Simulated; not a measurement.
# How well the gap of Sn2SbS2I3 (Cmcm) can be computed

The study climbs from cheap functionals to G0W0 on Sn2SbS2I3 (Cmcm) and then asks what each convergence step is worth.

Program: an electronic-structure code. Level of theory: density functionals, hybrids, G0W0, plane waves, PAW. Results are calculated unless marked as measured.

## Step 1: The structure

The structure is orthorhombic, space group Cmcm (No. 63). Conventional cell: a = 4.349 Å, b = 14.465 Å, c = 16.048 Å, α = 90.00°, β = 90.00°, γ = 90.00°. Nearest to Sn lie 3 S at 2.62 to 2.78 Å and 2 I at 3.42 Å. Sb has 2 S at 2.81 Å and 6 I at 3.03 to 3.49 Å nearest. S has 3 Sn at 2.62 to 2.78 Å and 1 Sb at 2.81 Å nearest. I has 2 Sn at 3.42 Å and 2 Sb at 3.49 Å nearest. Nearest to I lie 2 Sb at 3.03 Å. Farther neighbours and most contacts between anions are not listed.

The cell and positions are those that the Materials Project relaxed with its own functionals (PBE, PBE+U or r2SCAN), kept fixed. Spin-orbit coupling is left out unless a step names it. The default PAW set here is soft_2. Its files were made with PBE.

## Step 2: LDA bands

The cheap functional maps the bands first; the places of the edges decide which points the dearer methods must see.

This step: DFT, LDA, plane waves, PAW.

input.yaml

```yaml
crystal:
  lattice:
    - [2.174357, -7.232554, 0.0]
    - [2.174357, 7.232554, 0.0]
    - [0.0, 0.0, 16.047896]
  atoms:
    - { symbol: Sn, position: [0.866762, 0.133238, 0.479299] }
    - { symbol: Sn, position: [0.133238, 0.866762, 0.979299] }
    - { symbol: Sn, position: [0.133238, 0.866762, 0.520701] }
    - { symbol: Sn, position: [0.866762, 0.133238, 0.020701] }
    - { symbol: Sb, position: [0.795872, 0.204128, 0.75] }
    - { symbol: Sb, position: [0.204128, 0.795872, 0.25] }
    - { symbol: S, position: [0.271246, 0.728754, 0.085388] }
    - { symbol: S, position: [0.271246, 0.728754, 0.414612] }
    - { symbol: S, position: [0.728754, 0.271246, 0.585388] }
    - { symbol: S, position: [0.728754, 0.271246, 0.914612] }
    - { symbol: I, position: [0.567315, 0.432685, 0.132419] }
    - { symbol: I, position: [0.432685, 0.567315, 0.632419] }
    - { symbol: I, position: [0.850178, 0.149822, 0.25] }
    - { symbol: I, position: [0.432685, 0.567315, 0.867581] }
    - { symbol: I, position: [0.567315, 0.432685, 0.367581] }
    - { symbol: I, position: [0.149822, 0.850178, 0.75] }
kpoints:
  mp_grid: { grid: [6, 6, 2] }
  band_path:
    path:
      - [[0.0, 0.0, 0.0], [-0.5, 0.5, 0.0], [-0.27259531, 0.72740469, 0.0]]
      - [[0.27259531, 0.27259531, 0.0], [0.0, 0.0, 0.0], [0.0, 0.0, 0.5], [0.27259531, 0.27259531, 0.5]]
      - [[-0.27259531, 0.72740469, 0.5], [-0.5, 0.5, 0.5], [-0.5, 0.5, 0.0]]
      - [[0.0, 0.0, 0.0], [0.0, 0.5, 0.0], [0.0, 0.5, 0.5], [0.0, 0.0, 0.5], [-0.5, 0.5, 0.5]]
    npoints: 10
hamiltonian:
  xc: lda
scf:
  occupations: { method: fermi_dirac, width: 0.02 }
  n_extra_bands: 9
output:
  eigenvalues: true
```

Run with:

```
$ dft run input.yaml --threads 16 --pin off --max-ram 82944MiB --backend cuda --events-out ev --progress --plain --runs-dir out --devices 1 --max-vram 78GiB
```

Numbers of over 12 decimals in the logs are rounded to 6 here.

The log of the run:

```text
scf.n_extra_bands = 9 over 106 filled bands (N_el = 212.0): the run solves 115 bands
GPUs: using 1 of 1 available (devices: 1).
Engine: dft, aarch64-unknown-linux-gnu
Pseudopotentials: kind: paw
Pseudopotential: Sn, paw, valence charge 14, recommended cutoff 420 eV (normal), Sn.paw
Pseudopotential: Sb, paw, valence charge 15, recommended cutoff 420 eV (normal), Sb.paw
Pseudopotential: S, paw, valence charge 6, recommended cutoff 420 eV (normal), S.paw
Pseudopotential: I, paw, valence charge 17, recommended cutoff 420 eV (normal), I.paw
Functional definition: SPW92
  exchange = slater_x
  correlation = pw_c
concurrent solve slots: 13 of 16 are kept, ahead of what memory takes: no pass of the eigensolver takes more rounds on 13
device memory: the entry about to start is reckoned to put 18.0 GiB on a device that reports 118.7 GiB free (of which the cap on the GPU budget leaves the run 78.0 GiB)
GPU FFT provider: cuFFT
GPU libraries: cuBLAS 13.8.1, cuFFT 12.4.0, cuSOLVER 12.3.2
GPU matrix products: emulated (plane waves: as basis.precision tells), large ones in fixed point in workspaces of 1.00 GiB
Crystal: 16 atoms, lattice volume = 504.743 Å³
Basis set: ecut = 420 eV, 9907 PW (Γ)
Bands: 115, of which v1, the nominal top of the filled ones, is band 106 counted from 1 (105 counted from 0)
Symmetry: 8 space group operations
Space group: Cmcm (ITA 63), of the structure as read, at distance tolerance 8.0e-5 Å
k-points: 26 of 72
Non-local potential: Sn, projectors of the file, l = 0: 2, l = 1: 2, l = 2: 2, l = 3: 2
Non-local potential: Sb, projectors of the file, l = 0: 2, l = 1: 2, l = 2: 2, l = 3: 2
Non-local potential: S, projectors of the file, l = 0: 2, l = 1: 2, l = 2: 2
Non-local potential: I, projectors of the file, l = 0: 2, l = 1: 2, l = 2: 2, l = 3: 2
PAW form: soft (Blöchl's): semilocal exchange-correlation on the pseudo side does not see the compensation charge
PAW frozen core: Sn, regenerated for the run's functional, and the local potential with it (the file was generated under x = pbe(κ = 0.804, μ = 0.219515), c = pbe(β = 0.066725))
PAW frozen core: Sb, regenerated for the run's functional, and the local potential with it (the file was generated under x = pbe(κ = 0.804, μ = 0.219515), c = pbe(β = 0.066725))
PAW frozen core: S, regenerated for the run's functional, and the local potential with it (the file was generated under x = pbe(κ = 0.804, μ = 0.219515), c = pbe(β = 0.066725))
PAW frozen core: I, regenerated for the run's functional, and the local potential with it (the file was generated under x = pbe(κ = 0.804, μ = 0.219515), c = pbe(β = 0.066725))
PAW one-centre angular grid: Sn, 590 points (default); XC on 64 Gauss nodes
PAW one-centre angular grid: Sb, 590 points (default); XC on 64 Gauss nodes
PAW one-centre angular grid: S, 110 points (default); XC on 64 Gauss nodes
PAW one-centre angular grid: I, 590 points (default); XC on 64 Gauss nodes
Initial density: superposition of atomic densities (neutral atoms: chi_scale 0, normalization atom), corrected by the library's trained network
Initial wavefunctions: pseudopotential atomic-orbital guess
GPU buffer pool allocated for 314928 grid points (all kernels)
GPU transforms: local potential and band sums: pruned to the plane-wave sphere, on 54×54×108
Functional: x = slater, c = lda
SCF iter   1: F=—  HF=-83808.429937 eV  |F-HF|=—  |Δ(HF+E_count)|=         —  Δρ=5.43e-3  dr2=1.40e-1  ethr=1.77e-3  ⟨swp⟩=6.9  Hψ=12673  notcnv=0
preconditioner: auto → Resta (q_TF=auto, 2.361 Å⁻¹)  ε∞=6.1  [insulator: Δε(μ)=0.549 eV  Ē_g=7.026 eV  σ=0.020 eV  W_gap=1.00  n_scr=116 (ndim 8)  ℏωp=15.9 eV  f_vac=0.019  D(μ)=0.00/eV (n_scr^D=0)  ε∞_Penn≈6.1]
SCF iter   2: F=—  HF=-83808.386577 eV  |F-HF|=—  |Δ(HF+E_count)|=   4.34e-2  Δρ=2.83e-3  dr2=2.79e-2  ethr=6.58e-5  ⟨swp⟩=2.4  Hψ=5812  notcnv=0  defer=98
SCF iter   3: F=—  HF=-83808.379058 eV  |F-HF|=—  |Δ(HF+E_count)|=   7.52e-3  Δρ=5.70e-4  dr2=2.55e-3  ethr=1.32e-5  ⟨swp⟩=2.0  Hψ=5004  notcnv=0  defer=98
SCF iter   4: F=—  HF=-83808.378924 eV  |F-HF|=—  |Δ(HF+E_count)|=   1.34e-4  Δρ=1.75e-4  dr2=2.10e-4  ethr=1.21e-6  ⟨swp⟩=2.0  Hψ=3904  notcnv=0  defer=98
SCF iter   5: F=—  HF=-83808.377702 eV  |F-HF|=—  |Δ(HF+E_count)|=   1.22e-3  Δρ=3.55e-5  dr2=1.02e-5  ethr=9.89e-8  ⟨swp⟩=2.0  Hψ=4376  notcnv=0  defer=98
SCF iter   6: F=—  HF=-83808.379336 eV  |F-HF|=—  |Δ(HF+E_count)|=   1.63e-3  Δρ=1.15e-5  dr2=1.10e-6  ethr=4.83e-9  ⟨swp⟩=2.0  Hψ=4868  notcnv=0  defer=98
SCF iter   7: F=—  HF=-83808.379336 eV  |F-HF|=—  |Δ(HF+E_count)|=   1.14e-7  Δρ=4.19e-6  dr2=1.56e-7  ethr=5.18e-10  ⟨swp⟩=2.0  Hψ=4868  notcnv=0  defer=98
SCF iter   8: F=-83808.379336 eV  HF=-83808.379336 eV  |F-HF|=3.23e-9  |Δ(HF+E_count)|=   1.53e-8  Δρ=1.15e-6  dr2=1.38e-8  ethr=4.72e-11  ⟨swp⟩=9.1  Hψ=11684  notcnv=0
SCF 1 converged in 8 iterations: F = -83808.379336 eV  dr2 = 1.38e-8
[...]
concurrent solve slots: 15 of 16 are kept, ahead of what memory takes: no pass of the eigensolver takes more rounds on 15
device memory: the entry about to start is reckoned to put 16.5 GiB on a device that reports 118.7 GiB free (of which the cap on the GPU budget leaves the run 78.0 GiB)
NSCF: frozen V_eff on 114 k-points
SCF converged after 8 iterations
Free energy (F): -83808.379336 eV
Harris-Foulkes:  -83808.379336 eV  (|F-HF|=3.23e-9)
Internal energy: -83808.379336 eV  (E = F + TS)
E sigma→0 (E₀):  -83808.379336 eV
Entropy (-TS):   -0.000000 eV (-0.000 meV/atom)
Fermi energy:    6.871781 eV
--- Per-component energies (eV) ---
  E_band       = -3152.749429
  E_kinetic    = 2716.088617
  E_local      = -19658.674135  (includes V_loc(G=0)·N_el)
  E_nonlocal   = 215.834646
  E_hartree    = 10097.726093
  E_xc         = -2938.464304
  E_vxc        = -1707.593288  (∫ρ·V_xc dr)
  E_paw        = -55045.367910  (= ΣΔE_a)
  E_vpaw       = -4913.860921  (= ΣTr[D̂ρ^β])
  E_aug_tail   = 0.000319  (compensation charges beyond the density's cutoff)
  E_ewald      = -19203.639984
  E_core_change = 8.117320  (= ΣΔE_core)
  E_smearing   = -0.000000  (= −TS)
  E_closure    = -0.000000  (closes the sum)
  Σ components = -83808.379336   (vs F -83808.379336, Δ=0.00e0)
--- Band table (eV; the first three rows and the last of 26) ---
  k-point 0: bands = [... 102 lower, 6.0010, 6.1514, 6.3617, 6.4076, 7.4432, 7.8876, 7.9443, 8.0061, ... 5 higher]
  k-point 1: bands = [... 102 lower, 5.9213, 5.9213, 6.4048, 6.4048, 7.7457, 7.7457, 7.9712, 7.9712, ... 5 higher]
  k-point 2: bands = [... 102 lower, 5.8507, 6.3059, 6.3757, 6.4569, 7.5802, 7.7546, 7.9826, 8.2003, ... 5 higher]
  k-point 25: bands = [... 102 lower, 6.0843, 6.0843, 6.4483, 6.4483, 7.2951, 7.2951, 7.7179, 7.7179, ... 5 higher]
```

Wall time 5.9 s (1 × NVIDIA GB200 (shared by 2 runs) with 16 threads of Arm Neoverse V2, shared host); peak memory 1.3 GiB.

Reading the cycles: dr2 is the Hartree energy of the density residual (eV), the measure of convergence; HF is the Harris–Foulkes estimate of the energy, which meets the free energy F at convergence.

Numbers from this step:

```yaml
filled_bands: 106
gap: 0.5614 eV
valence_top_at: k = (-0.450, 0.450, 0.000)
conduction_bottom_at: Y
least_direct_gap: 0.5615 eV
```

The gap is direct, at (-0.500, 0.500, 0.000).

Electronic bands along the path, in eV, zero at the top of the highest nominally filled band:

```
     point  band 103  band 104  band 105  band 106  band 107  band 108  band 109  band 110
         Γ     -0.58     -0.43     -0.22     -0.18      0.86      1.30      1.36      1.42
   halfway     -0.62     -0.40     -0.31     -0.05      0.89      1.03      1.20      1.35
         Y     -0.54     -0.45     -0.36      0.00      0.56      1.03      1.06      1.22
   halfway     -0.84     -0.68     -0.54     -0.38      1.37      1.52      1.58      1.77
        C0     -0.77     -0.75     -0.73     -0.57      1.36      1.55      1.80      1.81
jump to Σ0     -0.77     -0.75     -0.73     -0.57      1.36      1.55      1.80      1.81
   halfway     -0.66     -0.24     -0.20     -0.17      1.11      1.20      1.52      1.70
         Γ     -0.58     -0.43     -0.22     -0.18      0.86      1.30      1.36      1.42
   halfway     -0.63     -0.55     -0.20     -0.17      0.96      1.30      1.37      1.41
         Z     -0.66     -0.66     -0.18     -0.18      1.16      1.16      1.39      1.39
   halfway     -0.38     -0.38     -0.27     -0.27      1.21      1.21      1.65      1.65
        A0     -0.86     -0.86     -0.62     -0.62      1.62      1.62      1.71      1.71
jump to E0     -0.86     -0.86     -0.62     -0.62      1.62      1.62      1.71      1.71
   halfway     -0.79     -0.79     -0.38     -0.38      1.42      1.42      1.66      1.66
         T     -0.50     -0.50     -0.13     -0.13      0.71      0.71      1.13      1.13
   halfway     -0.52     -0.48     -0.27     -0.04      0.60      0.90      1.08      1.20
         Y     -0.54     -0.45     -0.36      0.00      0.56      1.03      1.06      1.22
 jump to Γ     -0.58     -0.43     -0.22     -0.18      0.86      1.30      1.36      1.42
   halfway     -0.71     -0.29     -0.26     -0.19      1.04      1.33      1.61      1.66
         S     -0.68     -0.63     -0.57     -0.49      1.42      1.52      1.53      1.75
   halfway     -0.68     -0.64     -0.54     -0.49      1.47      1.50      1.54      1.70
         R     -0.75     -0.75     -0.46     -0.46      1.49      1.49      1.62      1.62
   halfway     -0.44     -0.44     -0.29     -0.29      1.25      1.25      1.65      1.65
         Z     -0.66     -0.66     -0.18     -0.18      1.16      1.16      1.39      1.39
   halfway     -0.63     -0.63     -0.14     -0.14      1.01      1.01      1.27      1.27
         T     -0.50     -0.50     -0.13     -0.13      0.71      0.71      1.13      1.13
```

## Step 3: LDA+SOC

Spin-orbit coupling can split or shift the edges; a non-collinear run measures by how much.

This step: DFT, LDA with spin-orbit coupling, plane waves, PAW.

input.yaml, the sections that differ from step 2:

```yaml
kpoints:
  mp_grid: { grid: [6, 6, 2] }
  band_path:
    path:
      - [0.0, 0.0, 0.0]
      - [-0.5, 0.5, 0.0]
      - [-0.27259531, 0.72740469, 0.0]
      - [0.27259531, 0.27259531, 0.0]
      - [0.0, 0.0, 0.5]
      - [0.27259531, 0.27259531, 0.5]
      - [-0.27259531, 0.72740469, 0.5]
      - [-0.5, 0.5, 0.5]
      - [-0.45, 0.45, 0.0]
    npoints: 1
scf:
  occupations: { method: fermi_dirac, width: 0.02 }
  n_extra_bands: 18
magnetization:
  noncollinear: true
  spin_orbit: true
# crystal, hamiltonian, output: as in step 2
```

The log of the run:

```text
[...]
GPUs: using 1 of 1 available (devices: 1).
[...]
non-collinear run that drives no moment, with spin-orbit: no starting moment large enough to seed its density (crystal.atoms[].spin), no starting occupations that ask for one, no magnetisation constraint and no magnetic field, so the semilocal B_xc is pinned to zero
[...]
Crystal: 16 atoms, lattice volume = 504.743 Å³
Basis set: ecut = 420 eV, 9907 PW (Γ)
[...]
spin=Noncollinear: Resta preconditioning applied to the charge; magnetization (m_x, m_y, m_z) channels mix plain (no charge-response kernel on spin).
SCF iter   2: F=—  HF=-83841.165962 eV  |F-HF|=—  |Δ(HF+E_count)|=    4.47e0  Δρ=2.06e-2  dr2=1.03e1  dr2_m=0.00e0 (ungated)  ethr=3.10e-3  |M|=0.00e0 ∫|m|=0.00e0 μB  |m|>n=0.0e0 m-floor=0.0e0 τ_xc=0.0e0  β_m=0.49  ⟨swp⟩=3.0  Hψ=4163  notcnv=0  defer=316
[...]
SCF 1 converged in 10 iterations: F = -83838.720736 eV  dr2 = 3.59e-8
[...]
SCF converged after 10 iterations
[...]
```

The job ended after 15 s (1 × NVIDIA GB200 (shared by 2 runs) with 16 threads; peak memory 2.2 GiB).

Numbers from this step:

```
gap                  : 0.4471 eV
valence top at       : Y
conduction bottom at : Y
least direct gap     : 0.4471 eV
```

The gap stands −0.11 eV against LDA.

## Step 4: HSE06

The screened hybrid is the usual rung above semilocal functionals: a quarter of exact exchange, cut off beyond a few ångström.

This step: DFT, HSE06, plane waves, PAW.

input.yaml, as its differences from that of step 3:

```diff
@@ -23,3 +23,3 @@
 kpoints:
-  mp_grid: { grid: [6, 6, 2] }
+  mp_grid: { grid: [4, 4, 2] }
   band_path:
@@ -37,9 +37,6 @@
 hamiltonian:
-  xc: lda
+  xc: hse06
 scf:
-  occupations: { method: fermi_dirac, width: 0.02 }
-  n_extra_bands: 18
-magnetization:
-  noncollinear: true
-  spin_orbit: true
+  occupations: { method: fixed }
+  n_extra_bands: 9
 output:
```

The log of the run:

```text
[...]
GPUs: using 1 of 1 available (devices: 1).
[...]
davidson cushion auto → on  (no smearing: the cushion is to keep the highest requested band from converging to the state above it; pin scf.eigensolver.cushion to override)
[...]
Crystal: 16 atoms, lattice volume = 504.743 Å³
Basis set: ecut = 420 eV, 9907 PW (Γ)
Bands: 115, of which v1, the nominal top of the filled ones, is band 106 counted from 1 (105 counted from 0)
Symmetry: 8 space group operations
[...]
k-points: 14 of 32
[...]
SCF 1 stopped early in 6 iterations: F = -85756.968635 eV  dr2 = 1.03e-5
[...]
hybrid outer 1: dexx = +5.915e-2 eV, tail = 5.40e-4 eV
[...]
SCF 3 converged in 6 iterations: F = -85811.406552 eV  dr2 = 1.23e-8
hybrid outer 2: dexx = +1.432e-5 eV, tail = 3.92e-7 eV, Δε = 3.70e-3 eV (about 1.43e-4 eV left of the loop's levels)
[...]
Σ components = -85811.406548   (vs F -85811.406548, Δ=0.00e0)
--- Band table (eV; the first three rows and the last of 14) ---
[...]
```

Run time: 51 s. Hardware: 1 × NVIDIA GB200 (shared by 2 runs) with 16 threads; peak memory 3.8 GiB; 8.2 min of CPU time.

Numbers from this step:

* gap: 1.148 eV
* valence top at: Y
* conduction bottom at: Y
* least direct gap: 1.148 eV

The gap stands +0.59 eV against LDA.

## Step 5: G0W0, 4×4×2 mesh, 671 empty bands, screening to 70 eV, hard PAW files

Now the one-shot GW correction: screening in the RPA, then the self-energy of the levels asked for. This step takes hard PAW files.

This step: G0W0 on LDA, plane waves, PAW.

input.yaml, as its differences from that of step 4:

```diff
@@ -24,20 +24,12 @@
   mp_grid: { grid: [4, 4, 2] }
-  band_path:
-    path:
-      - [0.0, 0.0, 0.0]
-      - [-0.5, 0.5, 0.0]
-      - [-0.27259531, 0.72740469, 0.0]
-      - [0.27259531, 0.27259531, 0.0]
-      - [0.0, 0.0, 0.5]
-      - [0.27259531, 0.27259531, 0.5]
-      - [-0.27259531, 0.72740469, 0.5]
-      - [-0.5, 0.5, 0.5]
-      - [-0.45, 0.45, 0.0]
-    npoints: 1
 hamiltonian:
-  xc: hse06
+  xc: lda
+  pseudopotentials: { kind: paw, source: dft }
 scf:
   occupations: { method: fixed }
-  n_extra_bands: 9
-output:
-  eigenvalues: true
+gw:
+  n_empty_bands: 671
+  ecut_chi: 70.0
+  qp_bands: [v4, c4]
+  qp_kpoints: band_edges
+  screening: { model: contour_deformation }
```

The log of the run:

```text
GPUs: using 1 of 1 available (devices: 1).
[...]
Crystal: 16 atoms, lattice volume = 504.743 Å³
Basis set: ecut = 640 eV, 18479 PW (Γ)
Bands: 154, of which v1, the nominal top of the filled ones, is band 128 counted from 1 (127 counted from 0)
Symmetry: 8 space group operations
[...]
k-points: 14 of 32
[...]
5   130      8.7524    -9.5162    -3.4194   -13.4666  0.7445     9.2927     9.2834  root
     5   131      8.8790    -9.9809    -3.3411   -13.8459  0.7406     9.4124     9.4028  root
[...]
13   129      7.9689    -9.4366    -3.1336   -13.0880  0.7589     8.4927     8.4867  root
    13   130      7.9689    -9.4366    -3.1336   -13.0880  0.7589     8.4927     8.4867  root
    13   131      8.3921    -9.9871    -3.3097   -13.8237  0.7412     8.9277     8.9190  root
    13   132      8.3921    -9.9871    -3.3097   -13.8237  0.7412     8.9277     8.9190  root
[key lines of the parts left out:]
SCF converged after 10 iterations
```

Run time: 2.6 min. Hardware: 1 × NVIDIA GB200 (shared by 2 runs) with 16 threads; peak memory 8 GiB; 5.8 min of CPU time.

Numbers from this step:

```
bands summed                                 : 799
RPA ε∞ on this mesh (eigenvalues)            : 9.393, 13.11, 13.15
plane waves in the screening matrix          : 647
G0W0 gap on the mesh                         : 1.046 eV
k of the valence top                         : -0.5, -0.5, 0
k of the conduction bottom                   : -0.5, -0.5, 0
starting gap on the mesh                     : 0.5611 eV
least direct G0W0 gap on the computed points : 1.046 eV
```

The gap on the mesh goes from 0.56 eV to 1.05 eV, a correction of +0.49 eV. Between the two edge states, bare exchange in place of the xc potential would open the gap by 4.88 eV, and correlation takes back 4.40 eV.

(Continued in part 2 of 2.)

[Paths, hosts, dates, memory and timing lines, banners, echoed tables and standing remarks are left out of the program output.]

[Logs are printed without paths, hosts, clocks, repeated set-up lines and the standing remarks that a program may print on its own settings, such as how far it seeks lower states.]

[Runs of the session that timed out or met a known fault of the program may be left out.]

[Cells called generated may have been cut or substituted from an entry of the Crystallography Open Database or the Materials Project.]

[Hosts, paths, dates, database ids (printed as entryN), source tags and the programs' standing remarks are cut or masked in the printed files.]
